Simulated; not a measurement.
# RbCl (Fm-3m): spin-orbit coupling beyond the local functionals

Wanted: gaps of RbCl (Fm-3m) with and without spin-orbit coupling, with cost.

Method: density functionals with and without spin-orbit coupling, plane waves, PAW.

### Step 1. Starting point

Symmetry: Fm-3m, No. 225, cubic system. Conventional cell: a = 6.579 Å, b = 6.579 Å, c = 6.579 Å, α = 90.00°, β = 90.00°, γ = 90.00°. Rb has 6 Cl at 3.29 Å nearest. Nearest to Cl lie 6 Rb at 3.29 Å. Farther neighbours and most contacts between anions are not listed.

The cell and positions come from the Crystallography Open Database and are kept as given unless a step says otherwise.

### Step 2. HSE06, 4×4×4 mesh

This step: DFT, HSE06, plane waves, PAW; PAW set soft_1.

File input.yaml:

```yaml
crystal:
  lattice:
    - [0.0, 3.2895, 3.2895]
    - [3.2895, 0.0, 3.2895]
    - [3.2895, 3.2895, 0.0]
  atoms:
    - { symbol: Rb, position: [0.0, 0.0, 0.0] }
    - { symbol: Cl, position: [0.5, 0.5, 0.5] }
kpoints:
  mp_grid: { grid: [4, 4, 4] }
  band_path:
    path:
      - [0.0, 0.0, 0.0]
      - [0.5, 0.0, 0.5]
      - [0.625, 0.25, 0.625]
      - [0.375, 0.375, 0.75]
      - [0.5, 0.5, 0.5]
      - [0.5, 0.25, 0.75]
    npoints: 1
hamiltonian:
  xc: hse06
  pseudopotentials: { kind: paw, paw: { folder: soft_1 } }
scf:
  occupations: { method: fixed }
  n_extra_bands: 4
output:
  eigenvalues: true
```

The run is started by

```bash
> dft run input.yaml --threads 24 --pin off --max-ram 82944MiB --backend cuda --events-out ev --progress --plain --runs-dir out --devices 1 --max-vram 78GiB
```

Numbers of over 12 decimals in the logs are rounded to 6 here.

The log of the run:

```text
scf.n_extra_bands = 4 over 8 filled bands (N_el = 16.0): the run solves 12 bands
GPUs: using 1 of 1 available (devices: 1).
Engine: dft, aarch64-unknown-linux-gnu
Pseudopotentials: kind: paw
Pseudopotential: Rb, paw, valence charge 9, recommended cutoff 420 eV (normal), soft_1/Rb.paw
Pseudopotential: Cl, paw, valence charge 7, recommended cutoff 420 eV (normal), soft_1/Cl.paw
Functional definition: HSE06
  parameter a = 0.25
  parameter omega = 0.11/bohr
  exchange = pbe_x - a*pbe_x_sr(omega) + a*exact_x_sr(omega)
  correlation = pbe_c
davidson cushion auto → on  (no smearing: the cushion is to keep the highest requested band from converging to the state above it; pin scf.eigensolver.cushion to override)
device memory: the entry about to start is reckoned to put 2.0 GiB on a device that reports 180.6 GiB free (of which the cap on the GPU budget leaves the run 78.0 GiB)
GPU FFT provider: cuFFT
GPU libraries: cuBLAS 13.8.1, cuFFT 12.4.0, cuSOLVER 12.3.2
GPU matrix products: emulated (plane waves: as basis.precision tells), large ones in fixed point in workspaces of 1.00 GiB
Crystal: 2 atoms, lattice volume = 71.190 Å³
Basis set: ecut = 420 eV, 1411 PW (Γ)
Bands: 12, of which v1, the nominal top of the filled ones, is band 8 counted from 1 (7 counted from 0)
Symmetry: 48 space group operations
Space group: Fm-3m (ITA 225), of the structure as read, at distance tolerance 4.1e-5 Å
k-points: 8 of 64
Non-local potential: Rb, projectors of the file, l = 0: 3, l = 1: 2, l = 2: 2
Non-local potential: Cl, projectors of the file, l = 0: 2, l = 1: 2, l = 2: 1
PAW form: soft (Blöchl's): semilocal exchange-correlation on the pseudo side does not see the compensation charge
PAW frozen core: Rb, regenerated for the run's functional, and the local potential with it (the file was generated under x = pbe(κ = 0.804, μ = 0.219515), c = pbe(β = 0.066725))
PAW frozen core: Cl, regenerated for the run's functional, and the local potential with it (the file was generated under x = pbe(κ = 0.804, μ = 0.219515), c = pbe(β = 0.066725))
PAW one-centre angular grid: Rb, 110 points (default); XC on 64 Gauss nodes
PAW one-centre angular grid: Cl, 110 points (default); XC on 64 Gauss nodes
Initial density: superposition of atomic densities (chi_scale 0.1, normalization cell, long waves kept (reshape's long-wave potential 0.00 eV rms))
Initial wavefunctions: pseudopotential atomic-orbital guess
GPU buffer pool allocated for 32768 grid points (all kernels)
GPU transforms: local potential and band sums: pruned to the plane-wave sphere, on 30×32×32
[...]
GPU matrix products: emulated (plane waves: as basis.precision tells), large ones in fixed point in workspaces of 1.00 GiB
GPU buffer pool allocated for 32768 grid points (all kernels)
GPU transforms: local potential and band sums: pruned to the plane-wave sphere, on 30×32×32
Exchange kernel: α = 0.2500, screened, ω = 0.2079 Å⁻¹, Wigner–Seitz truncation, v(0) = 1041.0354 eV·Å³, q-mesh 4×4×4, nearest image of the exchange supercell L = 18.61 Å, pair-density grid 18×18×18, without the augmentation charges, whose exchange is taken in its separable form by FFT convolution over the k-point mesh (sized by the pseudopotential files, 27×27×27 at the most), smooth part of the exact exchange by density-matrix convolution in up to 1.30 GiB of GPU memory as planned if the GPU has room (build and FFT work areas not counted)
Frozen-core exchange: fock
SCF iter   1: F=—  HF=-4354.037182 eV  |F-HF|=—  |Δ(HF+E_count)|=         —  Δρ=1.09e-5  dr2=3.29e-8  ethr=7.26e-8  ⟨swp⟩=3.5  Hψ=265  notcnv=0
preconditioner: auto → none  [insulator: Δε(μ)=6.299 eV  Ē_g=15.564 eV  n_scr=14 (ndim 8)  ℏωp=16.5 eV  f_vac=0.106]
SCF iter   2: F=-4354.037182 eV  HF=-4354.037182 eV  |F-HF|=1.52e-9  |Δ(HF+E_count)|=   9.97e-9  Δρ=5.44e-6  dr2=7.15e-9  ethr=1.94e-10  ⟨swp⟩=4.0  Hψ=328  notcnv=0
SCF 3 converged in 2 iterations: F = -4354.037182 eV  dr2 = 7.15e-9
hybrid outer 2: dexx = +2.121e-8 eV, tail = 1.56e-8 eV, Δε = 9.64e-4 eV (about 8.92e-5 eV left of the loop's levels)
device memory: the entry about to start is reckoned to put 0.3 GiB on a device that reports 176.4 GiB free (of which the cap on the GPU budget leaves the run 78.0 GiB)
NSCF: frozen V_eff on 6 k-points
hybrid SCF converged: 2 outer / 7 inner (+4 warm-up), last move |dexx| = 2.12e-8 eV, tail = 1.56e-8 eV
Stability not checked: this state was not tested for a lower state beside it, because the functional holds exact exchange (a hybrid, or Hartree-Fock), whose exchange loop this test does not read (fock_operator; see scf.lower_state_search)
Free energy (F): -4354.037182 eV
Frozen-core exchange: fock
Harris-Foulkes:  -4354.037182 eV  (|F-HF|=1.52e-9)
Internal energy: -4354.037182 eV  (E = F + TS)
E sigma→0 (E₀):  -4354.037182 eV
Fermi energy:    0.040625 eV
--- Per-component energies (eV) ---
  E_band       = -129.211813
  E_kinetic    = 335.250400
  E_local      = -805.667384  (includes V_loc(G=0)·N_el)
  E_nonlocal   = 217.900338
  E_hartree    = 219.145602
  E_xc         = -187.174042
  E_vxc        = -197.760000  (∫ρ·V_xc dr)
  E_exx        = -35.398380  (= α·E_x^exact, valence–valence)
  E_paw        = -3295.074172  (= ΣΔE_a)
  E_vpaw       = -46.430269  (= ΣTr[D̂ρ^β])
  E_aug_tail   = 0.000092  (compensation charges beyond the density's cutoff)
  E_ewald      = -802.539380
  E_core_change = -0.480256  (= ΣΔE_core)
  E_smearing   = -0.000000  (= −TS)
  E_closure    = -0.000000  (closes the sum)
  Σ components = -4354.037182   (vs F -4354.037182, Δ=0.00e0)
--- Band table (eV; the first three rows and the last of 8) ---
  k-point 0: bands = [... 4 lower, -8.3335, 0.0406, 0.0406, 0.0406, 6.3394, 9.4432, 9.4432, 9.4432]
  k-point 1: bands = [... 4 lower, -8.3165, -0.4429, -0.1403, -0.1403, 7.6240, 9.1676, 10.2360, 10.2360]
  k-point 2: bands = [... 4 lower, -8.3000, -0.8443, -0.3103, -0.3103, 9.0846, 9.4129, 11.7619, 11.7619]
  k-point 7: bands = [... 4 lower, -8.3163, -0.4178, -0.2048, -0.2048, 9.0542, 9.0542, 10.8773, 10.9476]
```

Wall time 3.1 s (1 × NVIDIA GB200 (shared by 2 runs) with 24 threads of Arm Neoverse V2, shared host); peak memory 1.1 GiB.

Numbers from this step:

| Property | Result |
| --- | --- |
| gap | 6.299 eV |
| valence top at | Γ |
| conduction bottom at | Γ |
| least direct gap | 6.299 eV |
| exact-exchange fraction | 0.25 |

The gap is direct, at Γ.

### Step 3. HSE06+SOC, 4×4×4 mesh

The many-body steps leave out spin-orbit coupling, so its effect is taken from a two-component run, with twice the bands.

This step: DFT, HSE06 with spin-orbit coupling, plane waves, PAW; PAW set soft_1.

Edit input.yaml of step 2 so:

```diff
@@ -21,6 +21,9 @@
   xc: hse06
-  pseudopotentials: { kind: paw, paw: { folder: soft_1 } }
+  pseudopotentials: { kind: paw_fr, paw: { folder: soft_1 } }
 scf:
   occupations: { method: fixed }
-  n_extra_bands: 4
+  n_extra_bands: 8
+magnetization:
+  noncollinear: true
+  spin_orbit: true
 output:
```

The log of the run:

```text
[...]
GPUs: using 1 of 1 available (devices: 1).
[...]
non-collinear run that drives no moment, with spin-orbit: no starting moment large enough to seed its density (crystal.atoms[].spin), no starting occupations that ask for one, no magnetisation constraint and no magnetic field, so the semilocal B_xc is pinned to zero
[...]
Crystal: 2 atoms, lattice volume = 71.190 Å³
Basis set: ecut = 420 eV, 1411 PW (Γ)
Bands: 24, of which v1, the nominal top of the filled ones, is band 16 counted from 1 (15 counted from 0)
Symmetry: 48 space group operations + 48 with time reversal
[...]
k-points: 8 of 64
Projection manifold: j_resolved (fully-relativistic pseudo-atomic orbitals)
[...]
SCF iter   1: F=—  HF=-4351.940603 eV  |F-HF|=—  |Δ(HF+E_count)|=         —  Δρ=3.69e-2  dr2=1.75e0  dr2_m=0.00e0 (ungated)  ethr=1.00e-1  |M|=0.00e0 ∫|m|=0.00e0 μB  |m|>n=0.0e0 m-floor=0.0e0 τ_xc=0.0e0  β_m=0.30  ⟨swp⟩=7.2  Hψ=741  notcnv=0
[...]
SCF iter   2: F=—  HF=-4351.359868 eV  |F-HF|=—  |Δ(HF+E_count)|=   5.81e-1  Δρ=1.41e-2  dr2=2.70e-1  dr2_m=0.00e0 (ungated)  ethr=1.09e-2  |M|=0.00e0 ∫|m|=0.00e0 μB  |m|>n=0.0e0 m-floor=0.0e0 τ_xc=0.0e0  β_m=0.38  ⟨swp⟩=4.0  Hψ=484  notcnv=0  defer=2
[...]
SCF iter   5: F=-4351.294201 eV  HF=-4351.294154 eV  |F-HF|=4.67e-5  |Δ(HF+E_count)|=   2.60e-3  Δρ=3.04e-4  dr2=5.03e-5  dr2_m=0.00e0 (ungated)  ethr=1.53e-5  |M|=0.00e0 ∫|m|=0.00e0 μB  |m|>n=0.0e0 m-floor=0.0e0 τ_xc=0.0e0  ⟨swp⟩=4.2  Hψ=581  notcnv=0  defer=1
SCF 1 stopped early in 5 iterations: F = -4351.294201 eV  dr2 = 5.03e-5
[...]
Projection manifold: j_resolved (fully-relativistic pseudo-atomic orbitals)
[...]
Frozen-core exchange: fock
SCF iter   1: F=—  HF=-4353.152566 eV  |F-HF|=—  |Δ(HF+E_count)|=         —  Δρ=2.33e-3  dr2=3.43e-3  dr2_m=0.00e0 (ungated)  ethr=3.14e-6  |M|=0.00e0 ∫|m|=0.00e0 μB  |m|>n=0.0e0 m-floor=0.0e0 τ_xc=0.0e0  β_m=0.30  ⟨swp⟩=7.1  Hψ=971  notcnv=0
[...]
SCF iter   2: F=—  HF=-4353.152081 eV  |F-HF|=—  |Δ(HF+E_count)|=   4.85e-4  Δρ=1.50e-3  dr2=1.30e-3  dr2_m=0.00e0 (ungated)  ethr=3.14e-6  |M|=0.00e0 ∫|m|=0.00e0 μB  |m|>n=0.0e0 m-floor=0.0e0 τ_xc=0.0e0  β_m=0.61  ⟨swp⟩=4.0  Hψ=591  notcnv=0
[...]
SCF iter   6: F=-4353.153357 eV  HF=-4353.153358 eV  |F-HF|=4.99e-7  |Δ(HF+E_count)|=   1.73e-5  Δρ=2.29e-5  dr2=7.39e-7  dr2_m=0.00e0 (ungated)  ethr=2.46e-9  |M|=0.00e0 ∫|m|=0.00e0 μB  |m|>n=0.0e0 m-floor=0.0e0 τ_xc=0.0e0  ⟨swp⟩=5.4  Hψ=762  notcnv=0
SCF 2 stopped early in 6 iterations: F = -4353.153357 eV  dr2 = 7.39e-7
hybrid outer 1: dexx = +1.735e-3 eV, tail = 3.37e-6 eV
[...]
Projection manifold: j_resolved (fully-relativistic pseudo-atomic orbitals)
[...]
Frozen-core exchange: fock
SCF iter   1: F=—  HF=-4353.153357 eV  |F-HF|=—  |Δ(HF+E_count)|=         —  Δρ=1.43e-5  dr2=1.06e-7  dr2_m=0.00e0 (ungated)  ethr=1.05e-7  |M|=0.00e0 ∫|m|=0.00e0 μB  |m|>n=0.0e0 m-floor=0.0e0 τ_xc=0.0e0  β_m=0.30  ⟨swp⟩=2.9  Hψ=438  notcnv=0
[...]
SCF iter   2: F=-4353.153357 eV  HF=-4353.153357 eV  |F-HF|=1.84e-9  |Δ(HF+E_count)|=   3.21e-9  Δρ=7.03e-6  dr2=1.64e-8  dr2_m=0.00e0 (ungated)  ethr=5.25e-10  |M|=0.00e0 ∫|m|=0.00e0 μB  |m|>n=0.0e0 m-floor=0.0e0 τ_xc=0.0e0  ⟨swp⟩=4.5  Hψ=644  notcnv=0  defer=2
SCF 3 converged in 2 iterations: F = -4353.153357 eV  dr2 = 1.64e-8
[...]
NSCF: frozen V_eff on 6 k-points
[...]
Magnetization: |M| = 0.0000 μB,  M = (+0.0000, +0.0000, +0.0000) μB
Absolute magnetization: 0.0000 μB (∫|m|)
  site 0: m = (+0.0000, +0.0000, +0.0000) μB, |m| = 0.0000 μB  (R = 1.36 Å)
  site 1: m = (+0.0000, +0.0000, +0.0000) μB, |m| = 0.0000 μB  (R = 1.36 Å)
Free energy (F): -4353.153357 eV
Frozen-core exchange: fock
[...]
Internal energy: -4353.153357 eV  (E = F + TS)
E sigma→0 (E₀):  -4353.153357 eV
Fermi energy:    0.088921 eV
[...]
--- Band table (eV; the first three rows and the last of 8) ---
  k-point 0: bands = [... 12 lower, 0.0889, 0.0889, 0.0889, 0.0889, 6.3393, 6.3393, 9.4405, 9.4405, ... 4 higher]
  k-point 1: bands = [... 12 lower, -0.1714, -0.1714, -0.0968, -0.0968, 7.6236, 7.6236, 9.1673, 9.1673, ... 4 higher]
  k-point 2: bands = [... 12 lower, -0.3446, -0.3446, -0.2711, -0.2711, 9.0826, 9.0826, 9.4128, 9.4128, ... 4 higher]
  k-point 7: bands = [... 12 lower, -0.2078, -0.2078, -0.1871, -0.1871, 9.0512, 9.0512, 9.0565, 9.0565, ... 4 higher]
```

It took 5.3 s on 1 × NVIDIA GB200 (shared by 2 runs) with 24 threads; peak memory 1.4 GiB; 14 s of CPU time.

Numbers from this step:

```yaml
gap: 6.250 eV
valence_top_at: Γ
conduction_bottom_at: Γ
least_direct_gap: 6.250 eV
exact_exchange_fraction: 0.25
```

The gap stands −0.05 eV against HSE06.

### Step 4. Together

Times are wall times on 1 × NVIDIA GB200 (shared by 2 runs) with 24 threads of Arm Neoverse V2, shared host, good to a factor of about two.

| level | gap (eV) | with coupling (eV) | change (eV) | time | with coupling |
| --- | --- | --- | --- | --- | --- |
| HSE06 | 6.30 | 6.25 | −0.05 | 3.1 s | 5.3 s |

### Step 5. What came out

| Quantity | Value |
| --- | --- |
| HSE06 | 6.30 eV |
| HSE06+SOC | 6.25 eV |

**Reading.** Spin-orbit coupling changes the gap by −0.05 eV and the least direct gap by −0.05 eV.

[Paths, hosts, dates, memory and timing lines, banners, echoed tables and standing remarks are left out of the program output.]

[Logs are printed without paths, hosts, clocks, repeated set-up lines and the standing remarks that a program may print on its own settings, such as how far it seeks lower states.]

[Runs of the session that timed out or met a known fault of the program may be left out.]

[Cells called generated may have been cut or substituted from an entry of the Crystallography Open Database or the Materials Project.]

[Hosts, paths, dates, database ids (printed as entryN), source tags and the programs' standing remarks are cut or masked in the printed files.]
